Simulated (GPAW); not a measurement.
# Core-hole calculation of the O K edge in Li2TiO3 (Immm), part 2 of 3

How do site, polarisation and core hole shape the O K edge of Li2TiO3 (Immm)?

GPAW 26.7.0; X-ray absorption from dipole matrix elements to empty bands, plane-wave PAW LDA+U.

So far. Step 3 (Spectrum without a core hole, O atom 2): Main maxima below 24 eV (height): 1.2 eV (1.55), 3.5 eV (1.71), 10.2 eV (1.54) and 13.2 eV (1.51). A K edge sees empty p states; the first features are O p mixed into the empty d states of the Ti neighbours, and the broad ones above probably into the cations' higher empty bands. Ti is d⁰ and octahedral here, so the pair, 2.3 eV apart, is its t₂g and e_g bands. Step 4 (Spectrum without a core hole, ): The time allowed ran out, so this step gives no result.

**5. Supercell without a hole, the energy reference**

Level of this step: plane-wave PAW DFT, LDA+U, self-consistent field (GPAW).

The photon energy needs a difference of total energies, so the cell and mesh of the coming hole run are first run without a hole.

The input, scf.py:

```python
import numpy as np
from ase import Atoms
from ase.parallel import parprint, paropen
from gpaw import GPAW, PW, FermiDirac, Mixer, MixerDif, setup_paths
from gpaw.test import gen
setup_paths.insert(0, '.')
gen('O', name='nch1s', xcname='LDA', corehole=(1, 0, 0), write_xml=True)
from gpaw.mpi import world
world.barrier()

atoms = Atoms('Ti2O6Li4',
    cell=[[2.947354, -3.987296, 0],
     [2.947354, 3.987296, 0],
     [-1.473677, 1.993648, 4.536655]],
    scaled_positions=[[0, 0, 0],
     [0.5, 0.5, 0],
     [0.102346, 0.25, 0.704692],
     [0.602346, 0.75, 0.704692],
     [0.397654, 0.25, 0.295308],
     [0.897654, 0.75, 0.295308],
     [0.75, 0.25, 0],
     [0.25, 0.75, 0],
     [0.329996, 0, 0.659992],
     [0.829996, 0.5, 0.659992],
     [0.670004, 0, 0.340008],
     [0.170004, 0.5, 0.340008]],
    pbc=True)
atoms.calc = calc = GPAW(legacy_gpaw=True, mode=PW(500), xc='LDA', setups={'Ti': ':d,3', 2: 'nch1s'},
    kpts={'size': (4, 4, 4), 'gamma': True}, occupations=FermiDirac(0.02),
    charge=0, mixer=Mixer(0.05, 8, 50), maxiter=150,
    convergence={'density': 0.0001}, txt='scf.txt')
energy = atoms.get_potential_energy() + calc.get_reference_energy()
ef = calc.get_fermi_level()
out = dict(energy=energy, fermi=ef, forces=atoms.get_forces().tolist())
parprint(f'all-electron energy {energy:.4f} eV, Fermi level {ef:.4f} eV')
ev = np.array([[calc.get_eigenvalues(k, s) for k in range(len(calc.get_ibz_k_points()))] for s in range(calc.get_number_of_spins())])
out['homo'], out['lumo'], out['counts'] = ev[ev < ef].max(), ev[ev > ef].min(), sorted(set((ev < ef).sum((0, 2)).tolist()))
out['filled'] = (ev[:, 0] < ef).sum(1).tolist()
import json
with paropen('out.json', 'w') as f:
    json.dump(out, f)
```

Launch:

```console
> OMP_NUM_THREADS=1 mpirun -n 2 gpaw python scf.py
```

Numbers of over 12 decimals in the logs are rounded to 6 here.

Output:

```text
Input parameters:
  convergence: {density: 0.0001}
  kpts: {gamma: True,
         size: (4, 4, 4)}
  maxiter: 150
  mixer: {backend: pulay,
          beta: 0.05,
          method: separate,
          nmaxold: 8,
          weight: 50}
  mode: {ecut: 500.0,
         name: pw}
  occupations: {fixmagmom: False,
                name: fermi-dirac,
                width: 0.02}
  setups: {2: nch1s,
           Ti: :d,3}

[...]
--------------------------------
2s(2) :    -0.872866     1.079797
*s    :     0.127134
2p(4) :    -0.337925     0.876472
*p    :     0.662075
*d    :     0.000000
--------------------------------

Diagonalizing with gridspacing h=0.050

state   all-electron     PAW
-------------------------------
2s:      -0.872866    -0.873954
2p:      -0.337925    -0.341740
*d:                    0.050276
*f:                    0.077289
-------------------------------
all-electron energy -59398.3428 eV, Fermi level 5.1853 eV
[key lines of the parts left out:]
Converged after 18 iterations.
Dipole moment: (0.000000, 0.000000, -0.000000) |e|*Ang
Free energy:    -84.561092
Fermi level: 5.18528
```

The job ended after 76 s (2 MPI ranks of Arm Neoverse V1, shared host; peak memory 0.29 GiB).

Reference energy: -59398.343 eV with the cores included.

**6. Spectrum with FCH, O atom 2**

The holes are 5.0 Å apart. In GPAW the data set carries the hole's charge, so charge=0 means a charged cell and charge=-1 a neutral one. The excited electron is left out and a uniform background balances the charge. After the field has converged, empty bands are computed with the density fixed and the dipole matrix elements are summed.

The input, xas.py:

```python
import numpy as np
from ase import Atoms
from ase.parallel import parprint, paropen
from gpaw import GPAW, PW, FermiDirac, Mixer, MixerDif, setup_paths
from gpaw.test import gen
setup_paths.insert(0, '.')
gen('O', name='fch1s', xcname='LDA', corehole=(1, 0, 1), write_xml=True)
from gpaw.mpi import world
world.barrier()

atoms = Atoms('Ti2O6Li4',
    cell=[[2.947354, -3.987296, 0],
     [2.947354, 3.987296, 0],
     [-1.473677, 1.993648, 4.536655]],
    scaled_positions=[[0, 0, 0],
     [0.5, 0.5, 0],
     [0.102346, 0.25, 0.704692],
     [0.602346, 0.75, 0.704692],
     [0.397654, 0.25, 0.295308],
     [0.897654, 0.75, 0.295308],
     [0.75, 0.25, 0],
     [0.25, 0.75, 0],
     [0.329996, 0, 0.659992],
     [0.829996, 0.5, 0.659992],
     [0.670004, 0, 0.340008],
     [0.170004, 0.5, 0.340008]],
    pbc=True)
atoms.calc = calc = GPAW(legacy_gpaw=True, mode=PW(500), xc='LDA', setups={'Ti': ':d,3', 2: 'fch1s'},
    kpts={'size': (4, 4, 4), 'gamma': True}, occupations=FermiDirac(0.02),
    charge=0, mixer=Mixer(0.05, 8, 50), maxiter=150,
    convergence={'density': 0.0001}, txt='scf.txt')
energy = atoms.get_potential_energy() + calc.get_reference_energy()
ef = calc.get_fermi_level()
out = dict(energy=energy, fermi=ef, forces=atoms.get_forces().tolist())
parprint(f'all-electron energy {energy:.4f} eV, Fermi level {ef:.4f} eV')
ev = np.array([[calc.get_eigenvalues(k, s) for k in range(len(calc.get_ibz_k_points()))] for s in range(calc.get_number_of_spins())])
out['homo'], out['lumo'], out['counts'] = ev[ev < ef].max(), ev[ev > ef].min(), sorted(set((ev < ef).sum((0, 2)).tolist()))
out['filled'] = (ev[:, 0] < ef).sum(1).tolist()

from ase.units import Ha
from gpaw.xas import dipole_matrix_elements
nb = int(calc.get_number_of_electrons() / 2) + 77
top, nb = nb, nb + 8 + nb // 12
nscf = calc.fixed_density(kpts={'size': (5, 5, 5), 'gamma': True}, nbands=nb,
    convergence={'bands': top, 'eigenstates': 1e-5}, maxiter=60, txt='nscf.txt')
cell = atoms.cell.array
ops = [cell.T @ U.T @ np.linalg.inv(cell.T) for U in nscf.wfs.kd.symmetry.op_scc]
filled = [32]  # bands filled in the ground state, by spin
E = np.arange(-6, 34, 0.1)
fwhm = np.interp(E, [4, 25], [0.9, 3.5])
Y, X, zero, highest = 0, 0, 1e9, 1e9
for spin in range(nscf.get_number_of_spins()):
    wfs = nscf.wfs
    A = dipole_matrix_elements(wfs.setups[2])
    eps = np.zeros((wfs.kd.nibzkpts, nb))
    d = np.zeros((3, A.shape[1], wfs.kd.nibzkpts, nb), complex)
    for kpt in wfs.kpt_u:
        if kpt.s == spin and 2 in kpt.P_ani:
            eps[kpt.k] = kpt.eps_n * Ha
            d[:, :, kpt.k] = (kpt.weight * wfs.nspins / 2) ** 0.5 * np.inner(A, kpt.P_ani[2])
    world.sum(eps)
    world.sum(d)
    T = np.einsum('amkn,bmkn->abkn', d, d.conj()).real
    T = sum(np.einsum('ai,ijkn,bj->abkn', R, T, R) for R in ops) / len(ops)
    empty = np.ones_like(eps, bool) & (np.arange(nb) >= filled[spin])
    zero, highest = min(zero, eps[empty].min()), min(highest, eps[:, top - 1].min())
    lines = [(eps, T, empty)] if spin == 0 else lines + [(eps, T, empty)]
for eps, T, empty in lines:
    f = np.einsum('aakn->akn', T).reshape(3, -1)
    x = eps.ravel() - zero
    w = np.interp(x, E, fwhm) / 2.35482
    g = np.exp(-0.5 * ((E[:, None] - x) / w) ** 2) / (w * (2 * np.pi) ** 0.5)
    Y = Y + (f * empty.ravel()) @ g.T
    X = X + (f * ~empty.ravel()) @ g.T
out.update(E=E.round(2).tolist(), xas=Y.tolist(), xes=X.tolist(), zero=zero, valid=highest - zero, nk=len(eps), nb=nb)
for i in range(0, len(E), 10):
    parprint(f'{E[i]:7.2f}', *(f'{v:10.3e}' for v in Y[:, i]))
import json
with paropen('out.json', 'w') as f:
    json.dump(out, f)
```

Launch:

```console
> OMP_NUM_THREADS=1 mpirun -n 2 gpaw python xas.py
```

Output:

```text
Input parameters:
  convergence: {density: 0.0001}
  kpts: {gamma: True,
         size: (4, 4, 4)}
  maxiter: 150
  mixer: {backend: pulay,
          beta: 0.05,
          method: separate,
          nmaxold: 8,
          weight: 50}
  mode: {ecut: 500.0,
         name: pw}
  occupations: {fixmagmom: False,
                name: fermi-dirac,
                width: 0.02}
  setups: {2: fch1s,
           Ti: :d,3}

Initialize ...

[... PAW data sets ...]

Reference energy: -58763.114986  # eV

Spin-paired calculation

[... convergence settings ...]
Symmetries present (total): 1
  [... symmetry matrices ...]

64 k-points: 4 x 4 x 4 Monkhorst-Pack grid + [1/8,1/8,1/8]
36 k-points in the irreducible part of the Brillouin zone
       k-points in crystal coordinates                weights
   0:     0.00000000    0.00000000    0.00000000          1/64
   1:     0.00000000    0.00000000    0.25000000          2/64
   2:     0.00000000    0.00000000    0.50000000          1/64
   3:     0.00000000    0.25000000   -0.25000000          2/64
   4:     0.00000000    0.25000000    0.00000000          2/64
   5:     0.00000000    0.25000000    0.25000000          2/64
   6:     0.00000000    0.25000000    0.50000000          2/64
   7:     0.00000000    0.50000000    0.00000000          1/64
   8:     0.00000000    0.50000000    0.25000000          2/64
   9:     0.00000000    0.50000000    0.50000000          1/64
          ...
  35:     0.50000000    0.50000000    0.50000000          1/64

Wave functions: Plane wave expansion
  Cutoff energy: 500.000 eV
  Number of coefficients (min, max): 2689, 2727
  Pulay-stress correction: 0.000000 eV/Ang^3 (de/decut=0.000000)
  Using FFTW library
  Wavefunction extrapolation:
    Improved wavefunction reuse through dual PAW basis

Occupation numbers: Fermi-Dirac:
  width: 0.0200  # eV

Eigensolver
   Davidson(niter=2)

Densities:
  Coarse grid: 27*27*27 grid
  Fine grid: 54*54*54 grid
  Total Charge: 1.000000

Density mixing:
  Method: separate
  Backend: pulay
  Linear mixing parameter: 0.05
  old densities: 8
  Width of damping distribution: 1.1
  Damping of long wavelength oscillations: 50

[... Hamiltonian set-up ...]
Number of atoms: 12
Number of atomic orbitals: 66
Number of bands in calculation: 43
Number of valence electrons: 64
Bands to converge: occupied

... initialized

Initializing position-dependent things.

Density initialized from atomic densities
Creating initial wave functions:
  43 bands from LCAO basis set

          O      O
        Li      Li
             Li
            O       O
           Li    O
        Ti      Ti
               O

Atomic positions and initial magnetic moments

Positions:
   0 Ti     0.000000    0.000000    0.000000    ( 0.0000,  0.0000,  0.0000)
   1 Ti     2.947354    0.000000    0.000000    ( 0.0000,  0.0000,  0.0000)
   2 O      0.000000    1.993648    3.196944    ( 0.0000,  0.0000,  0.0000)
   3 O      2.947354    1.993648    3.196944    ( 0.0000,  0.0000,  0.0000)
   4 O      1.473677    0.000000    1.339711    ( 0.0000,  0.0000,  0.0000)
   5 O      4.421031    0.000000    1.339711    ( 0.0000,  0.0000,  0.0000)
   6 O      2.947354   -1.993648    0.000000    ( 0.0000,  0.0000,  0.0000)
   7 O      2.947354    1.993648    0.000000    ( 0.0000,  0.0000,  0.0000)
   8 Li     0.000000    0.000000    2.994156    ( 0.0000,  0.0000,  0.0000)
   9 Li     2.947354    0.000000    2.994156    ( 0.0000,  0.0000,  0.0000)
  10 Li     1.473677   -1.993648    1.542499    ( 0.0000,  0.0000,  0.0000)
  11 Li     1.473677    1.993648    1.542499    ( 0.0000,  0.0000,  0.0000)

Unit cell:
           periodic     x           y           z      points  spacing
  1. axis:    yes    2.947354   -3.987296    0.000000    27     0.1556
  2. axis:    yes    2.947354    3.987296    0.000000    27     0.1756
  3. axis:    yes   -1.473677    1.993648    4.536655    27     0.1680

  Lengths:   4.958369   4.958369   5.169874
  Angles:   81.913693 118.655658 107.057402

Effective grid spacing dv^(1/3) = 0.1756

iter:   1  -122.774641
iter:   2  -118.745118   -1.12  -0.91
iter:   3  -108.351117   -0.20  -0.96
iter:   4  -108.622442   -1.50  -1.28
iter:   5  -107.834245   -1.18  -1.27
iter:   6  -107.625874   -1.45  -1.43
iter:   7  -107.804022   -1.27  -1.63
iter:   8  -107.611903   -1.61  -1.83
iter:   9  -107.624748   -2.06  -2.13
iter:  10  -107.543073   -2.43  -2.19
iter:  11  -107.529110   -3.35  -2.37
iter:  12  -107.522822c  -3.28  -2.50
iter:  13  -107.519865c  -3.61  -2.93
iter:  14  -107.519582c  -4.62  -3.24
iter:  15  -107.519616c  -4.92  -3.29
iter:  16  -107.519600c  -5.29  -3.52
iter:  17  -107.519603c  -6.26  -3.62
iter:  18  -107.519579c  -6.35  -3.67
iter:  19  -107.519556c  -5.59  -3.80
iter:  20  -107.519555c  -6.61  -4.23c
iter:  21  -107.519555c  -7.65c -4.33c

Converged after 21 iterations.

Dipole moment: (-0.335528, -0.124826, 0.269612) |e|*Ang

Energy contributions relative to reference atoms: (reference = -58763.114986)

Kinetic:        +45.697802
Potential:      -78.052317
External:        +0.000000
XC:             -75.740539
Entropy (-ST):   -0.000000
Local:           +0.575498
SIC:             +0.000000
--------------------------
Free energy:   -107.519555
Extrapolated:  -107.519555

Showing only first 2 kpts
 Kpt  Band  Eigenvalues  Occupancy
  0    30      3.84092    2.00000
  0    31      3.95203    2.00000
  0    32      6.76070    0.00000
  0    33      7.10572    0.00000

  1    30      3.75240    2.00000
  1    31      3.96229    2.00000
  1    32      6.60402    0.00000
[...]
Fermi level: 5.62574

Gap: 2.386 eV
Transition (v -> c):
  (s=0, k=2, n=31, [0.00, 0.00, 0.50]) -> (s=0, k=35, n=32, [0.50, 0.50, 0.50])
Direct/indirect transitions are different
Direct gap: 2.451 eV
Transition at: (s=0, k=2, n=31, [0.00, 0.00, 0.50])

Forces in eV/Ang:
  0 Ti   -2.98706   -0.14890    2.25789
  1 Ti    2.98693    0.14878    2.25793
  2 O     0.00275    0.00203   -1.29009
  3 O    -0.00102   -0.00055    0.70375
  4 O     0.00113    0.00048   -1.05576
  5 O    -0.00096   -0.00071   -0.93980
  6 O     0.00073    0.00064   -0.35893
  7 O    -0.00070   -0.00062   -0.52028
  8 Li   -0.02063   -0.63142   -0.11308
  9 Li    0.02062    0.63140   -0.11311
 10 Li   -0.41866   -0.04654   -0.41199
 11 Li    0.41870    0.04658   -0.41200
Scalar-relativistic atomic LDA calculation for O (Oxygen, Z=8)
Core hole in 1s state (1s occupation: 1.0)
300 radial gridpoints.
|------------------------------------------------|
|------------------------------------------------|
[... the atom generator's iteration count ...]

Energy contributions:
-------------------------
Kinetic:      +54.046737
XC:            -5.876031
Potential:   -102.458324
-------------------------
Total:        -54.287618

state      eigenvalue         ekin         rmax
-----------------------------------------------
1s^1.0 :   -21.731873    30.611423        0.127
2s^2.0 :    -1.594915     4.066245        0.801
2p^4.0 :    -1.067100     3.825706        0.682
-----------------------------------------------
(units: Bohr and Hartree)

Generating PAW setup
Kinetic energy of the core from tauc = 30.636371
Cutoffs:
rc(s)=1.300
rc(p)=1.130
rc(d)=1.170
rc(vbar)=1.300
rc(comp)=1.260
rc(nct)=1.300

Kinetic energy of the core states: 30.611423
Charge: 1.0
Core electrons: 1.0
Valence electrons: 6.0
Pseudo-core charge: 0.000198
Shape function alpha=6.299
Pseudo-electron charge 5.280306
state    eigenvalue         norm
--------------------------------
2s(2) :    -1.594915     1.065643
*s    :    -0.594915
2p(4) :    -1.067100     0.787205
*p    :    -0.067100
*d    :     0.000000
--------------------------------

Diagonalizing with gridspacing h=0.050

state   all-electron     PAW
-------------------------------
2s:      -1.594915    -1.596334
2p:      -1.067100    -1.073375
*d:                   -0.060686
*f:                   -0.013559
-------------------------------
all-electron energy -58870.6345 eV, Fermi level 5.6257 eV
[...]
31.00  8.960e-05  8.761e-05  7.916e-05
  32.00  1.047e-04  7.763e-05  8.628e-05
  33.00  1.136e-04  6.262e-05  8.668e-05
```

Elapsed: 5.3 min, on 2 MPI ranks; peak memory 0.58 GiB.

The O K spectrum, O atom 2, full core hole (charged cell) (energy from the lowest empty level; intensity scaled to a mean of 1 over the first 20 eV; polarised curves are means over the symmetry-equivalent atoms):

| E (eV) | isotropic | ε ∥ x | ε ∥ y | ε ∥ z |
| --- | --- | --- | --- | --- |
| -2.0 | 0.00 | 0.00 | 0.00 | 0.00 |
| -1.5 | 0.00 | 0.00 | 0.00 | 0.00 |
| -1.0 | 0.00 | 0.00 | 0.00 | 0.00 |
| -0.5 | 0.04 | 0.02 | 0.03 | 0.07 |
| 0.0 | 0.35 | 0.17 | 0.36 | 0.52 |
| 0.5 | 1.03 | 0.59 | 1.40 | 1.09 |
| 1.0 | 1.30 | 1.06 | 1.81 | 1.04 |
| 1.5 | 0.80 | 0.93 | 0.90 | 0.56 |
| 2.0 | 0.47 | 0.61 | 0.33 | 0.47 |
| 2.5 | 1.02 | 1.63 | 0.11 | 1.32 |
| 3.0 | 1.74 | 3.11 | 0.09 | 2.01 |
| 3.5 | 0.95 | 1.81 | 0.07 | 0.96 |
| 4.0 | 0.30 | 0.56 | 0.06 | 0.27 |
| 4.5 | 0.22 | 0.41 | 0.04 | 0.20 |
| 5.0 | 0.21 | 0.25 | 0.05 | 0.33 |
| 5.5 | 0.42 | 0.30 | 0.14 | 0.84 |
| 6.0 | 0.85 | 0.66 | 0.31 | 1.57 |
| 6.5 | 1.22 | 1.22 | 0.58 | 1.87 |
| 7.0 | 1.44 | 1.68 | 0.94 | 1.69 |
| 7.5 | 1.57 | 1.86 | 1.33 | 1.53 |
| 8.0 | 1.65 | 1.88 | 1.66 | 1.43 |
| 8.5 | 1.71 | 1.89 | 1.96 | 1.27 |
| 9.0 | 1.78 | 1.89 | 2.24 | 1.20 |
| 9.5 | 1.85 | 1.76 | 2.37 | 1.43 |
| 10.0 | 1.82 | 1.45 | 2.25 | 1.77 |
| 10.5 | 1.60 | 1.05 | 1.96 | 1.79 |
| 11.0 | 1.34 | 0.75 | 1.80 | 1.46 |
| 11.5 | 1.20 | 0.66 | 1.88 | 1.07 |
| 12.0 | 1.22 | 0.77 | 2.03 | 0.84 |
| 12.5 | 1.27 | 0.99 | 2.04 | 0.77 |
| 13.0 | 1.28 | 1.18 | 1.84 | 0.83 |
| 13.5 | 1.25 | 1.28 | 1.49 | 0.97 |
| 14.0 | 1.18 | 1.29 | 1.13 | 1.11 |
| 14.5 | 1.07 | 1.20 | 0.87 | 1.16 |
| 15.0 | 0.94 | 1.00 | 0.73 | 1.08 |
| 15.5 | 0.80 | 0.76 | 0.70 | 0.93 |
| 16.0 | 0.68 | 0.57 | 0.70 | 0.78 |
| 16.5 | 0.61 | 0.47 | 0.68 | 0.68 |
| 17.0 | 0.56 | 0.46 | 0.61 | 0.61 |
| 17.5 | 0.52 | 0.49 | 0.52 | 0.55 |
| 18.0 | 0.48 | 0.51 | 0.43 | 0.49 |
| 18.5 | 0.43 | 0.50 | 0.35 | 0.44 |
| 19.0 | 0.38 | 0.47 | 0.29 | 0.39 |
| 19.5 | 0.35 | 0.43 | 0.24 | 0.36 |
| 20.0 | 0.32 | 0.39 | 0.21 | 0.35 |
| 20.5 | 0.30 | 0.35 | 0.20 | 0.35 |
| 21.0 | 0.30 | 0.33 | 0.20 | 0.37 |
| 21.5 | 0.31 | 0.32 | 0.20 | 0.39 |
| 22.0 | 0.32 | 0.33 | 0.22 | 0.41 |
| 22.5 | 0.34 | 0.34 | 0.25 | 0.44 |
| 23.0 | 0.37 | 0.36 | 0.28 | 0.46 |
| 23.5 | 0.40 | 0.39 | 0.32 | 0.49 |
| 24.0 | 0.43 | 0.42 | 0.37 | 0.51 |
| 24.5 | 0.47 | 0.45 | 0.42 | 0.53 |
| 25.0 | 0.51 | 0.49 | 0.47 | 0.56 |
| 25.5 | 0.55 | 0.53 | 0.53 | 0.58 |
| 26.0 | 0.60 | 0.59 | 0.59 | 0.61 |
| 26.5 | 0.65 | 0.65 | 0.67 | 0.64 |
| 27.0 | 0.72 | 0.72 | 0.78 | 0.67 |
| 27.5 | 0.80 | 0.79 | 0.90 | 0.71 |
| 28.0 | 0.88 | 0.86 | 1.04 | 0.75 |
| 28.5 | 0.97 | 0.93 | 1.17 | 0.81 |
| 29.0 | 1.05 | 1.00 | 1.28 | 0.88 |
| 29.5 | 1.13 | 1.08 | 1.35 | 0.96 |
| 30.0 | 1.21 | 1.17 | 1.39 | 1.05 |
| 30.5 | 1.27 | 1.28 | 1.39 | 1.15 |
| 31.0 | 1.33 | 1.39 | 1.36 | 1.23 |
| 31.5 | 1.37 | 1.51 | 1.30 | 1.30 |
| 32.0 | 1.39 | 1.63 | 1.21 | 1.34 |

Main maxima below 24 eV (height): 0.9 eV (1.32), 3.0 eV (1.74), 9.7 eV (1.86) and 12.9 eV (1.28). A K edge sees empty p states; the first features are O p mixed into the empty d states of the Ti neighbours, and the broad ones above probably into the cations' higher empty bands. Ti is d⁰ and octahedral here, so the pair, 2.1 eV apart, is its t₂g and e_g bands.

The hole costs E(hole) − E(ground) = 527.71 eV, and the lowest empty level of the hole cell on the spectrum's mesh lies at 6.45 eV, which puts the zero at 534.16 eV. One term is added: -8.83 eV, since the hole is spin-paired here and a spin-polarised one costs that much less in the free atom (computed apart). The photon energy is then 525.33 eV. The functional and the charged cell's background leave an error in such absolute values: in the free atom LDA prices this hole 4.1 eV below PBE (computed apart), and PBE is itself good to a few eV.

[end of part 2 of 3]

[Banner, clock and machine lines of the logs are left out without a mark of their own.]

[Logs are printed without paths, hosts, clocks, repeated set-up lines and the standing remarks that a program may print on its own settings, such as how far it seeks lower states.]

[Hosts, paths, dates, database ids (printed as entryN), source tags and the programs' standing remarks are cut or masked in the printed files.]

[Lists of maxima count a maximum above −3 eV only where it reaches 4 % of the highest in the window and stands out from its surroundings by 2 % of it (1.5 % where it reaches 55 %); shoulders and weaker maxima are passed over, and of the rest the first, up to two pre-edge ones and the few strongest are named.]
